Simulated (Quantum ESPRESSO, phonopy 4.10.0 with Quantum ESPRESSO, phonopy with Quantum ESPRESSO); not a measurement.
# CdS (Hawleyite): linear response and finite displacements, part 4 of 4

Aim: phonons of CdS (Hawleyite) by perturbation theory and by displaced supercells.

Quantum ESPRESSO 7.5; DFT LDA, scalar-relativistic, plane waves, GBRV ultrasoft pseudopotentials.

So far. Step 13 (The LO-TO splitting (1 0 0)): The field moves one mode, from 245 to 293 cm⁻¹; the others stay. Step 15 (A changed mass): The top of the path falls from 308 to 229 cm⁻¹, a ratio of 0.74; a mode of that atom alone would give 0.71.

### 17. Forces on displaced supercells

File disp-002.in:

```
&control
   calculation = 'scf'
   prefix = 'x'
   outdir = './tmp'
   pseudo_dir = './pseudo'
   tprnfor = .true.
/
&system
   ibrav = 0
   nat = 16
   ntyp = 2
   ecutwfc = 40.0
   ecutrho = 240.0
   occupations = 'fixed'
   nbnd = 74
/
&electrons
   conv_thr = 1.0d-10
   mixing_beta = 0.7
   electron_maxstep = 100
/
ATOMIC_SPECIES
 Cd    112.4140  Cd.upf
 S      32.0600  S.upf
CELL_PARAMETERS angstrom
    -5.761980152    0.000000000    5.761980152
     0.000000000    5.761980152    5.761980152
    -5.761980152    5.761980152    0.000000000
ATOMIC_POSITIONS crystal
 Cd     0.000000000   0.000000000   0.000000000
 Cd     0.500000000   0.000000000   0.000000000
 Cd     0.000000000   0.500000000   0.000000000
 Cd     0.500000000   0.500000000   0.000000000
 Cd     0.000000000   0.000000000   0.500000000
 Cd     0.500000000   0.000000000   0.500000000
 Cd     0.000000000   0.500000000   0.500000000
 Cd     0.500000000   0.500000000   0.500000000
 S      0.126227194   0.125000000   0.125000000
 S      0.625000000   0.125000000   0.125000000
 S      0.125000000   0.625000000   0.125000000
 S      0.625000000   0.625000000   0.125000000
 S      0.125000000   0.125000000   0.625000000
 S      0.625000000   0.125000000   0.625000000
 S      0.125000000   0.625000000   0.625000000
 S      0.625000000   0.625000000   0.625000000
K_POINTS automatic
 4 4 4 0 0 0
```

Started as:

```sh
> OMP_NUM_THREADS=1 pw.x -in disp-002.in > disp-002.out
```

The program printed:

```text
[banners, grids, parts of the stress and lines that vanish by symmetry left out]
[banner, memory and clock lines left out]
Program PWSCF v.7.5

[...]
kinetic-energy cutoff     =      40.0000  Ry
     charge density cutoff     =     240.0000  Ry
     scf convergence threshold =      1.0E-10
[...]
Exchange-correlation=  SLA  PZ   NOGX NOGC
                           (   1   1   0   0   0   0   0)
[...]
2 Sym. Ops. (no inversion) found
[...]
number of k points=    24
[...]
End of self-consistent calculation
[...]
highest occupied, lowest unoccupied level (ev):     5.8368    6.7419
!    total energy              =   -1109.58140777 Ry
[...]
convergence has been achieved in  15 iterations
[...]
atom    1 type  1   force =    -0.00076996    0.00078293    0.00076996
     atom    2 type  1   force =    -0.00080078   -0.00082413    0.00080078
     atom    3 type  1   force =     0.00001623   -0.00000197   -0.00001983
     atom    4 type  1   force =     0.00000873   -0.00000033   -0.00000796
     atom    5 type  1   force =     0.00001983   -0.00000197   -0.00001623
     atom    6 type  1   force =     0.00000796   -0.00000033   -0.00000873
     atom    7 type  1   force =     0.00000038   -0.00000825   -0.00000038
     atom    8 type  1   force =    -0.00000076    0.00000880    0.00000076
     atom    9 type  2   force =     0.00226798    0.00004639   -0.00226798
     atom   10 type  2   force =    -0.00035024    0.00000119    0.00035024
     atom   11 type  2   force =    -0.00004088    0.00018252    0.00016670
     atom   12 type  2   force =    -0.00016798   -0.00018326    0.00004007
     atom   13 type  2   force =    -0.00016670    0.00018252    0.00004088
     atom   14 type  2   force =    -0.00004007   -0.00018326    0.00016798
     atom   15 type  2   force =     0.00001555   -0.00000061   -0.00001555
     atom   16 type  2   force =     0.00000070   -0.00000025   -0.00000070
     Total force =     0.003814     Total SCF correction =     0.000002

     XML data file, charge density, pseudopotentials, collected wavefunctions
```

Run time: 18 min. Hardware: 1 thread of Arm Neoverse V2, shared host.

### 18. From forces to phonons

Forces over shifts give the constants, and symmetry fills in the rest; only wavevectors that fit the supercell are exact.

This step: DFT LDA, scalar-relativistic, plane waves, GBRV ultrasoft pseudopotentials (phonopy 4.10.0 with Quantum ESPRESSO 7.5).

File phonons.py:

```python
import numpy as np
from ase.io import read
from phonopy import Phonopy
from phonopy.structure.atoms import PhonopyAtoms

cell = PhonopyAtoms(symbols=['Cd', 'S'],
                    cell=[[-2.88099008, 0.0, 2.88099008], [0.0, 2.88099008, 2.88099008], [-2.88099008, 2.88099008, 0.0]],
                    scaled_positions=[[0.0, 0.0, 0.0], [0.25, 0.25, 0.25]])
ph = Phonopy(cell, supercell_matrix=np.diag([2, 2, 2]), primitive_matrix=np.eye(3))
ph.generate_displacements(distance=0.01)
n = len(ph.supercells_with_displacements)
print('displaced supercells:', n, 'of', len(ph.supercell), 'atoms')
forces = np.array([read(f'disp-{i + 1:03d}.out', format='espresso-out').get_forces() for i in range(n)])
ph.forces = forces - forces.mean(axis=1, keepdims=True)
ph.produce_force_constants()
ph.symmetrize_force_constants()
ph.run_mesh([2, 2, 2], is_gamma_center=True)
for q, w, f in zip(ph.mesh.qpoints, ph.mesh.weights, ph.mesh.frequencies):
    print('q', np.round(q, 4), 'weight', w, 'THz', np.round(f, 3))
ph.run_mesh([15, 15, 15], is_gamma_center=True)
ph.run_thermal_properties(temperatures=[100, 300, 600, 900], cutoff_frequency=0.05)
for t, F, S, C in zip(*ph.thermal_properties.thermal_properties):
    print(f'T {t:.0f} K  F {F:.3f} kJ/mol  S {S:.3f} J/K/mol  Cv {C:.3f} J/K/mol')
```

Started as:

```sh
> python phonons.py
```

The program printed:

```text
displaced supercells: 2 of 16 atoms
q [0. 0. 0.] weight 1 THz [-0.     0.     0.     7.354  7.354  7.354]
q [-0.5  0.   0. ] weight 4 THz [1.221 1.221 4.149 7.953 7.953 9.236]
q [-0.5 -0.5  0. ] weight 3 THz [1.571 1.571 4.546 8.622 8.622 8.898]
T 100 K  F 5.117 kJ/mol  S 28.858 J/K/mol  Cv 29.622 J/K/mol
T 300 K  F -5.458 kJ/mol  S 72.063 J/K/mol  Cv 46.100 J/K/mol
T 600 K  F -32.567 kJ/mol  S 105.176 J/K/mol  Cv 48.875 J/K/mol
T 900 K  F -67.307 kJ/mol  S 125.119 J/K/mol  Cv 49.428 J/K/mol
```

This step gave:

- mean frequency: 179.7 cm⁻¹
- Debye temperature (second moment): 387 K
- logarithmic mean frequency: 139.5 cm⁻¹
- highest optical zone-centre mode (no LO-TO term): 245.3 cm⁻¹
- lowest optical zone-centre mode: 245.3 cm⁻¹
- lowest mode on the q mesh (acoustic ones at the zone centre apart): 40.74 cm⁻¹
- zero-point energy per atom: 33.42 meV
- vibrational entropy at 300 K: 35.97 J/(mol atoms K)

No LO-TO term; unit eigenvectors of the mass-weighted matrix. The modes at Γ (shares of kinetic energy by element, %):

| mode | frequency (cm⁻¹) | symmetry | Cd % | S % |
| --- | --- | --- | --- | --- |
| 1 | 0.0 | T2 | 78 | 22 |
| 2 | 0.0 | T2 | 78 | 22 |
| 3 | 0.0 | T2 | 78 | 22 |
| 4 | 245.3 | T2 | 22 | 78 |
| 5 | 245.3 | T2 | 22 | 78 |
| 6 | 245.3 | T2 | 22 | 78 |

Frequencies (cm⁻¹) at each irreducible wavevector; negative means imaginary. Frequencies by wavevector:

| q (fractions) | star | mode 1 | mode 2 | mode 3 | mode 4 | mode 5 | mode 6 |
| --- | --- | --- | --- | --- | --- | --- | --- |
| 0 0 0 | 1 | 0 | 0 | 0 | 245.3 | 245.3 | 245.3 |
| -0.5 0 0 | 4 | 40.74 | 40.74 | 138.4 | 265.3 | 265.3 | 308.1 |
| -0.5 -0.5 0 | 3 | 52.41 | 52.41 | 151.7 | 287.6 | 287.6 | 296.8 |

Phonopy, LO-TO term from ph.x's tensors. The phonon branches at the labelled points (cm⁻¹):

| point | branch 1 | branch 2 | branch 3 | branch 4 | branch 5 | branch 6 |
| --- | --- | --- | --- | --- | --- | --- |
| Γ | 0 | 0 | 0 | 245 | 245 | 293 |
| halfway | 38 | 38 | 109 | 266 | 266 | 294 |
| X | 52 | 52 | 152 | 288 | 288 | 297 |
| halfway | 52 | 64 | 148 | 286 | 287 | 297 |
| U | 50 | 84 | 138 | 281 | 286 | 299 |
| jump to K | 50 | 84 | 138 | 281 | 286 | 299 |
| halfway | 34 | 66 | 104 | 258 | 268 | 297 |
| Γ | 0 | 0 | 0 | 245 | 245 | 293 |
| halfway | 30 | 30 | 103 | 255 | 255 | 299 |
| L | 41 | 41 | 138 | 265 | 265 | 308 |
| halfway | 49 | 79 | 132 | 274 | 277 | 303 |
| W | 64 | 85 | 134 | 282 | 289 | 298 |
| halfway | 58 | 68 | 144 | 284 | 288 | 297 |
| X | 52 | 52 | 152 | 288 | 288 | 297 |

The phonon branches as a text plot (rows in cm⁻¹):

```
    302 |         *****************       ***********************
    289 |********* *********       *******              *********
    276 |       ***      *******                     ********
    263 |     **              *****          ********
    250 |*****                   ************
    237 |
    225 |
    212 |
    199 |
    186 |
    173 |
    160 |
    148 |          ******                                    ****
    135 |        **      ***                   **************
    122 |       *           ***               *
    109 |      *               **           **
     96 |     *           ***    *         *
     83 |    *           *   **   *                   *******
     71 |               *      **         *          *       **
     58 |   *       *****        * *     *          *  **********
     45 |  *    ****     ******   * *   *       *******
     32 |    ***               *** *       *****
     19 | ***                     *****  **
      6 |**                         *****
         Γ           X  U|K            Γ         L        W     X
```

The phonon density of states has structure finer than the step of the table below, so its rows give means over 10 cm⁻¹, whole bins alone (the curve runs from -10 to 327 cm⁻¹). Peaks (cm⁻¹: height): Cd 47.3: 0.0498, 132.1: 0.0524, 269.9: 0.0104, 297.5: 0.00835; S 280.5: 0.0677, 299.6: 0.0931.

Phonopy on the run's constants, 17x17x17 mesh, Gaussian sigma 2.4 cm-1. The phonon density of states by wavenumber; means over each step; values in 1/cm⁻¹/cell:

| wavenumber (cm⁻¹) | Cd | S |
| --- | --- | --- |
| 0 | 8.2e-5 | 2.3e-5 |
| 10 | 8.7e-4 | 2.4e-4 |
| 20 | 0.00367 | 9.6e-4 |
| 30 | 0.0113 | 0.00267 |
| 40 | 0.0342 | 0.00699 |
| 50 | 0.0471 | 0.00828 |
| 60 | 0.0263 | 0.00428 |
| 70 | 0.0189 | 0.00300 |
| 80 | 0.0216 | 0.00323 |
| 90 | 0.0126 | 0.00187 |
| 100 | 0.00389 | 6.0e-4 |
| 110 | 0.00643 | 8.0e-4 |
| 120 | 0.0137 | 0.00112 |
| 130 | 0.0402 | 0.00150 |
| 140 | 0.0194 | 4.4e-4 |
| 150 | 0.00370 | 3.1e-5 |
| 160 | 4.0e-5 | 0 |
| 170 | 0 | 0 |
| 180 | 0 | 0 |
| 190 | 0 | 0 |
| 200 | 0 | 0 |
| 210 | 0 | 0 |
| 220 | 0 | 0 |
| 230 | 0 | 0 |
| 240 | 1.3e-4 | 4.6e-4 |
| 250 | 0.00231 | 0.00905 |
| 260 | 0.00617 | 0.0280 |
| 270 | 0.00995 | 0.0552 |
| 280 | 0.00740 | 0.0630 |
| 290 | 0.00333 | 0.0290 |
| 300 | 0.00623 | 0.0704 |
| 310 | 5.3e-4 | 0.00905 |
| 320 | 0 | 3.7e-6 |

Harmonic thermodynamic functions per atom, summed by phonopy over a mesh off the zone centre; melting is ignored. Thermodynamic functions:

| T (K) | F_vib (meV/atom) | S (J/mol-atom/K) | C_V (J/mol-atom/K) |
| --- | --- | --- | --- |
| 0 | 33.42 | 0 | 0 |
| 50 | 32.16 | 6.47 | 8.58 |
| 100 | 26.7 | 14.4 | 14.77 |
| 200 | 4.88 | 26.99 | 21.04 |
| 300 | -27.99 | 35.97 | 23.03 |
| 400 | -68.91 | 42.72 | 23.83 |
| 500 | -116.1 | 48.08 | 24.22 |
| 600 | -168.2 | 52.52 | 24.43 |
| 700 | -224.7 | 56.29 | 24.57 |
| 800 | -284.8 | 59.58 | 24.66 |
| 900 | -348.1 | 62.49 | 24.71 |
| 1000 | -414.2 | 65.09 | 24.76 |

The path and the densities of states were interpolated afterwards from the same force constants, with ph.x's ε∞ and Born charges for the LO-TO term.

### 19. The two compared: QE ph.x and QE displaced cells

Worked out from the results:

| Quantity | Value |
| --- | --- |
| root-mean-square difference | 0.43 cm⁻¹ |
| largest difference | 0.9 cm⁻¹ |
| root-mean-square difference on the path | 0.1 cm⁻¹ |
| largest difference on the path | 0.1 cm⁻¹ |

The 12 of 18 modes that differ most. Frequencies side by side:

| q (reciprocal lattice) | mode | QE ph.x (cm⁻¹) | QE displaced cells (cm⁻¹) |
| --- | --- | --- | --- |
| 0 0 0 | 1 | -8.07 | 0 |
| 0 0 0 | 2 | -8.07 | 0 |
| 0 0 0 | 3 | -8.07 | 0 |
| 0 0 0 | 4 | 245.2 | 245.3 |
| 0 0 -0.5 | 1 | 39.84 | 40.74 |
| 0 0 -0.5 | 2 | 39.84 | 40.74 |
| 0 0 -0.5 | 3 | 138.2 | 138.4 |
| 0 0 -0.5 | 4 | 265.1 | 265.3 |
| 0 0 -0.5 | 5 | 265.1 | 265.3 |
| 0 -0.5 -0.5 | 1 | 51.73 | 52.41 |
| 0 -0.5 -0.5 | 2 | 51.73 | 52.41 |
| 0 -0.5 -0.5 | 3 | 151.4 | 151.7 |

The two runs side by side. Further quantities:

| quantity | QE ph.x | QE displaced cells |
| --- | --- | --- |
| CPU time (s, shared host) | 780 | 2000 |

The interpolated bands of the two lie on top of each other.

At the solved wavevectors the largest difference (acoustic modes at Γ apart) is 0.3 % of the highest mode, but 2 % of the mode at 40 cm⁻¹ on which it sits.

### 20. Results

| Item | Value |
| --- | --- |
| space group after relaxation | F-43m |
| volume per atom | 23.9 Å³ |
| gap on the k-mesh | 0.905 eV |
| highest optical zone-centre mode (no LO-TO term) | 245.3 cm⁻¹ |
| highest mode moved by the LO-TO term (probably not converged in the k mesh) | 293.2 cm⁻¹ |
| mean high-frequency dielectric constant (probably not converged in the k mesh) | 7.68 |
| largest Born charge in size (third of the trace) (probably not converged in the k mesh) | 2.20 e |
| mean static dielectric constant (probably not converged in the k mesh) | 11.0 |
| q mesh | 2×2×2 |
| lowest mode on the q mesh (acoustic ones at the zone centre apart) | 39.8 cm⁻¹ |
| zero-point energy per atom | 33.4 meV |
| heat capacity at 300 K | 23.0 J/(mol atoms K) |
| vibrational entropy at 300 K | 36.0 J/(mol atoms K) |
| imaginary modes on the q mesh | none |

In words: QE ph.x and QE displaced cells agree to 0.90 cm⁻¹ (0.3 % of the highest mode compared) on all solved modes but the acoustic ones at Γ, without the LO-TO term. CdS (Hawleyite) is dynamically stable on the 2×2×2 mesh; its spectrum reaches 308 cm⁻¹. At the LDA level the optical modes of CdS (Hawleyite) at the zone centre (no LO-TO term) lie at 245 cm⁻¹. Along the directions run, the highest mode that the macroscopic field moves lies at 293 cm⁻¹. Lattice motion raises the mean dielectric constant from 7.677 to 10.97. ε∞, the Born charges and what follows from them are probably not converged in the k mesh. The Lyddane-Sachs-Teller relation holds: (ωLO/ωTO)² is 1.43 and ε₀/ε∞ is 1.43. QE ph.x took 2.6 times less CPU time on a shared host, ground state included. These are harmonic frequencies at zero temperature: anharmonic shifts and linewidths and thermal expansion are left out. The q mesh stands for a supercell only 8.1 Å across, so branches between the solved wavevectors are rough.

[Host names and launcher messages were left out of these logs when they were recorded.]

[Logs are printed without paths, hosts, clocks, repeated set-up lines and the standing remarks that a program may print on its own settings, such as how far it seeks lower states.]

[Hosts, paths, dates, database ids (printed as entryN), source tags and the programs' standing remarks are cut or masked in the printed files.]
